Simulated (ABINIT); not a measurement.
# A GW chain in ABINIT: PbO (Massicot), part 3 of 3

Aim: the G0W0 gap of PbO (Massicot) on LDA, step by step.

ABINIT 10.8.3; LDA and many-body steps on it, plane waves. Known limits of the many-body steps: not at the basis limit; no spin-orbit coupling; coarse k mesh.

So far. Step 4 (Empty states on the mesh, 2×2×2 mesh, 171 bands): On this mesh the gap is 2.475 eV. The earlier step found 2.361 eV, so this mesh misses an edge. Step 5 (Screening, 2×2×2 mesh, 157 bands, screening to 106.1 eV): Local fields lower ε∞ by 11 %. On a Γ-centred mesh this coarse the value itself is usually too large, while a short band sum pulls it down.

**6. Self-energy, 2×2×2 mesh, 157 bands, screening to 106.1 eV**

The self-energy is evaluated for the states that the input lists, and the levels follow from it, in one-shot runs by the linearised quasiparticle equation.

This step: G0W0 on LDA, plane waves, norm-conserving pseudopotentials.

File run.abi:

```
acell 3*1.0 Angstrom
rprim 
  5.893100000000 0.000000000000 0.000000000000
  0.000000000000 5.490400000000 0.000000000000
  0.000000000000 0.000000000000 4.752800000000
ntypat 2
znucl 82 8
natom 8
typat 1 1 1 1 2 2 2 2
xred 
  0.229700000000 0.988400000000 0.250000000000
  0.770300000000 0.011600000000 0.750000000000
  0.229700000000 0.511600000000 0.750000000000
  0.770300000000 0.488400000000 0.250000000000
  0.865300000000 0.091700000000 0.250000000000
  0.134700000000 0.908300000000 0.750000000000
  0.865300000000 0.408300000000 0.750000000000
  0.134700000000 0.591700000000 0.250000000000
pp_dirpath "pseudos"
pseudos "Pb.upf, O.upf"
ecut 42
ngkpt 2 2 2
nshiftk 1
shiftk 0 0 0
kptopt 1
chksymbreak 0
istwfk *1
occopt 1
irdwfk 1
optdriver 4
nband 157
gwcalctyp 0
ecutsigx 42
symsigma 1
nkptgw 3
kptgw 
  0.5000000000 0.0000000000 0.0000000000
  0.5000000000 0.5000000000 0.5000000000
  0.0000000000 0.0000000000 0.0000000000
bdgw 
  55 58
  53 60
  55 58
ecuteps 3.9
irdscr 1
ppmodel 1
indata_prefix "in"
outdata_prefix "out"
tmpdata_prefix "tmp"
```

Started as:

```
> OMP_NUM_THREADS=1 mpirun -n 16 abinit run.abi > log
```

Numbers of over 12 decimals in the logs are rounded to 6 here.

What it wrote:

```text
.Version 10.8.3 of ABINIT. v10.8.2 released Aug 2026.

 Symmetries : space group Pb c m (# 57); Bravais oP (primitive ortho.)
[... echo of the input left out ...]
== DATASET  1 ==================================================================
-   mpi_nproc: 16, omp_nthreads: 1 (-1 if OMP is not activated)

--- !DatasetInfo
iteration_state: {dtset: 1, }
dimensions: {natom: 8, nkpt: 8, mband: 157, nsppol: 1, nspinor: 1, nspden: 1, mpw: 13562, }
cutoff_energies: {ecut:  42.0, pawecutdg:  -1.0, }
electrons: {nelect:   1.12000000E+02, charge:   0.00000000E+00, occopt:   1.00000000E+00, tsmear:   1.00000000E-02, }

 SIGMA: Calculation of the GW corrections

 Based on a program developped by R.W. Godby, V. Olevano, G. Onida, and L. Reining.
 Incorporated in ABINIT by V. Olevano, G.-M. Rignanese, and M. Torrent.
.Using double precision arithmetic ; gwpc =  8

[... cell and pseudopotentials left out ...]
--------------------------------------------------------------------------------

 ==== K-mesh for the wavefunctions ====
 Number of points in the irreducible wedge :     8
[... list of points left out ...]
 Together with  8 symmetry operations and time-reversal symmetry
 yields     8 points in the full Brillouin Zone.

 ==== Q-mesh for screening function ====
 Number of points in the irreducible wedge :     8
[... list of points left out ...]
 Together with  8 symmetry operations and time-reversal symmetry
 yields     8 points in the full Brillouin Zone.

 vcoul_init : cutoff-mode = AUXILIARY_FUNCTION
 q-points for optical limit:   1
     1)      0.000010    0.000020    0.000030
 setmesh: FFT mesh size selected  =    72x   64x   54
          total number of points  =       248832

 Number of electrons calculated from density =  112.0000; Expected =  112.0000
 average of density, n =  0.107926
 r_s =    1.3030
 omega_plasma =   31.6897 [eV]

 === KS Band Gaps ===
  >>>> For spin  1
   Minimum direct gap =   2.7454 [eV], located at k-point      :   0.5000  0.0000  0.0000
   Fundamental gap    =   2.4756 [eV], Top of valence bands at :   0.5000  0.0000  0.0000
                                       Bottom of conduction at :   0.5000  0.5000  0.5000
 SIGMA fundamental parameters:
 PLASMON POLE MODEL  1
 number of plane-waves for SigmaX                13465
 number of plane-waves for SigmaC and W            375
 number of plane-waves for wavefunctions         13465
 number of bands                                   157
 number of independent spin polarizations            1
 number of spinorial components                      1
 number of k-points in IBZ                           8
 number of q-points in IBZ                           8
 number of symmetry operations                       8
 number of k-points in BZ                            8
 number of q-points in BZ                            8
 number of frequencies for dSigma/dE                 9
 frequency step for dSigma/dE [eV]                0.25
 number of omega for Sigma on real axis              0
 max omega for Sigma on real axis  [eV]           0.00
 zcut for avoiding poles [eV]                     0.10

 EPSILON^-1 parameters (SCR file):
 dimension of the eps^-1 matrix on file            375
 dimension of the eps^-1 matrix used               375
 number of plane-waves for wavefunctions         13465
 number of bands                                   157
 number of q-points in IBZ                           8
 number of frequencies                               2
 number of real frequencies                          1
 number of imag frequencies                          1

 matrix elements of self-energy operator (all in [eV])

 Perturbative Calculation

--- !SelfEnergy_ee
iteration_state: {dtset: 1, }
kpoint     : [   0.500,    0.000,    0.000, ]
spin       : 1
KS_gap     :    2.745
QP_gap     :    3.633
Delta_QP_KS:    0.887
data: !SigmaeeData |
     Band     E0 <VxcDFT>   SigX SigC(E0)      Z dSigC/dE  Sig(E)    E-E0       E
       55   5.874 -17.196 -20.787   3.841   0.782  -0.279 -17.000   0.196   6.070
       56   6.356 -18.299 -21.946   4.025   0.779  -0.284 -18.004   0.295   6.651
       57   9.102 -12.265  -8.058  -2.793   0.836  -0.197 -11.083   1.182  10.283
       58   9.523 -12.813  -9.003  -2.521   0.823  -0.215 -11.752   1.062  10.585

--- !SelfEnergy_ee
iteration_state: {dtset: 1, }
kpoint     : [   0.500,    0.500,    0.500, ]
spin       : 1
KS_gap     :    3.010
QP_gap     :    3.933
Delta_QP_KS:    0.923
data: !SigmaeeData |
     Band     E0 <VxcDFT>   SigX SigC(E0)      Z dSigC/dE  Sig(E)    E-E0       E
       53   5.821 -16.870 -20.213   3.605   0.787  -0.270 -16.664   0.207   6.028
       54   5.821 -16.870 -20.213   3.605   0.787  -0.270 -16.664   0.207   6.028
       55   5.821 -16.870 -20.213   3.605   0.787  -0.270 -16.664   0.207   6.028
       56   5.821 -16.870 -20.213   3.605   0.787  -0.270 -16.664   0.207   6.028
       57   8.832 -13.645  -9.969  -2.306   0.824  -0.214 -12.516   1.129   9.961
       58   8.832 -13.645  -9.969  -2.306   0.824  -0.214 -12.516   1.129   9.961
       59   8.832 -13.645  -9.969  -2.306   0.824  -0.214 -12.516   1.129   9.961
       60   8.832 -13.645  -9.969  -2.306   0.824  -0.214 -12.516   1.129   9.961

--- !SelfEnergy_ee
iteration_state: {dtset: 1, }
kpoint     : [   0.000,    0.000,    0.000, ]
spin       : 1
KS_gap     :    3.357
QP_gap     :    4.128
Delta_QP_KS:    0.771
data: !SigmaeeData |
     Band     E0 <VxcDFT>   SigX SigC(E0)      Z dSigC/dE  Sig(E)    E-E0       E
       55   5.992 -17.614 -21.331   3.998   0.780  -0.282 -17.395   0.219   6.210
       56   6.345 -18.118 -21.309   3.605   0.784  -0.275 -17.793   0.324   6.670
       57   9.702 -12.959  -9.021  -2.607   0.823  -0.216 -11.864   1.095  10.797
       58  10.229 -14.765 -10.797  -2.405   0.815  -0.226 -13.490   1.275  11.504

== END DATASET(S) ==============================================================
================================================================================

 -outvars: echo values of variables after computation  --------
           etotal      0.0000000000E+00
            nband         157
             nkpt           8
          spgroup          57
 [... the other variables as echoed above ...]

 Calculation completed.
```

Run time: 13 s. Hardware: 16 MPI ranks of Arm Neoverse V2, shared host; peak memory 5.4 GiB.

Numbers from this step:

```
G0W0 gap on the points computed              : 3.291 eV
starting gap on the mesh                     : 2.475 eV
k of the valence top                         : 0, 0, 0
k of the conduction bottom                   : 0.5, 0.5, 0.5
Z at the valence top                         : 0.784
Z at the conduction bottom                   : 0.824
least direct G0W0 gap on the computed points : 3.632 eV
```

The gap on the mesh goes from 2.48 eV to 3.29 eV, a correction of +0.82 eV. The start differs from the 2.36 eV found before because the two sample other k points.

Limits: finite bands, cutoff and mesh; no spin-orbit coupling; coarse k mesh. v1 is the top filled band, c1 the lowest empty one. The levels before and after the correction (eV, zero at the valence-band top of each column):

|  | conduction bottom | valence top |
| --- | --- | --- |
| Kohn-Sham | 2.48 | 0.00 |
| G0W0 | 3.29 | 0.00 |

|  | level | energy (eV) |
| --- | --- | --- |
| Kohn-Sham | (0.5 0.5 0.5) v4-v1 | -0.535 |
| Kohn-Sham | (0.5 0.5 0.5) c1-c4 | 2.475 |
| Kohn-Sham | Γ v2 | -0.365 |
| Kohn-Sham | Γ v1 | -0.011 |
| Kohn-Sham | Γ c1 | 3.346 |
| Kohn-Sham | Γ c2 | 3.873 |
| G0W0 | (0.5 0.5 0.5) v4-v1 | -0.642 |
| G0W0 | (0.5 0.5 0.5) c1-c4 | 3.291 |
| G0W0 | Γ v2 | -0.460 |
| G0W0 | Γ v1 | 0.000 |
| G0W0 | Γ c1 | 4.127 |
| G0W0 | Γ c2 | 4.834 |

**7. Where the time went**

Times are wall times on the hardware named with each run, good to a factor of about two.

| step | time | share | memory (GiB) |
| --- | --- | --- | --- |
| ground state | 1.7 min | 32 % | 2.2 |
| bands along the symmetry lines | 66 s | 21 % | 1.9 |
| empty states on the mesh | 62 s | 20 % | 0.94 |
| screening | 70 s | 23 % | 12 |
| self-energy | 13 s | 4 % | 5.4 |

**8. What came out**

```yaml
lda_gap: 2.08 eV, indirect
g0w0_gap_on_the_mesh: 3.29 eV
g0w0_gap_over_the_zone_rigid_shift: 2.90 eV
gw_settings: 2×2×2 mesh, 157 bands, screening to 106.1 eV, Godby-Needs plasmon pole
known_limits: not at the basis limit; no spin-orbit coupling; coarse k mesh
```

In words: G0W0 moves the gap on the mesh from 2.48 eV to 3.29 eV (+0.82 eV), with Z of 0.78 and 0.82 at the edges. The mesh misses the band edges by 0.39 eV in all; a rigid shift gives 2.90 eV for the zone. Local fields lower the RPA ε∞ on this mesh from 6.97 to 6.21; a Γ-centred mesh this coarse tends to raise both, most where the direct gap is narrow, while a short band sum lowers them. Only 3 of the mesh's irreducible points were corrected, so a valley elsewhere could overtake. Against experiment, by G0W0@LDA: the gap of 2.90 eV lies +0.40 eV from the measured 2.5 eV (kind not stated, quoted 2017). The calculation has static nuclei and no excitons; a measured gap holds zero-point and thermal motion, which mostly lowers it. With atoms this heavy the missing spin-orbit coupling can matter too. Bands and cutoff are finite, so the gap is not at the basis limit. The miss can reach some tenths of an eV and take either sign; the mesh is an error of its own. In the G0W0 run levels were corrected at 3 k points alone, so a gap called «on the mesh» is the least over those, and an edge elsewhere would be missed. A denser mesh or path gives a starting gap of 2.08 eV: the GW mesh misses a band edge, so its gaps are not the fundamental one. The 2×2×2 mesh is coarse for this cell, which bears on the long-range parts of exchange and screening. Where an edge is built on 6p states of lead, bismuth or thallium, scalar-relativistic gaps usually stand too wide, by a few tenths to over one eV.

[Paths, hosts, dates, memory and timing lines, banners, echoed tables and standing remarks are left out of the program output.]

[Logs are printed without paths, hosts, clocks, repeated set-up lines and the standing remarks that a program may print on its own settings, such as how far it seeks lower states.]

[Runs of the session that timed out or met a known fault of the program may be left out.]

[Hosts, paths, dates, database ids (printed as entryN), source tags and the programs' standing remarks are cut or masked in the printed files.]

[G0W0 gaps are taken among the corrected bands and points alone; a level outside them can change the order at an edge.]

[Where the unnamed code stands beside ABINIT at settings called matched, ABINIT's density can come from a denser mesh and the files from another edition; pairs whose starting gaps differed by over 0.03 eV were left out, so agreement reads better than it is.]
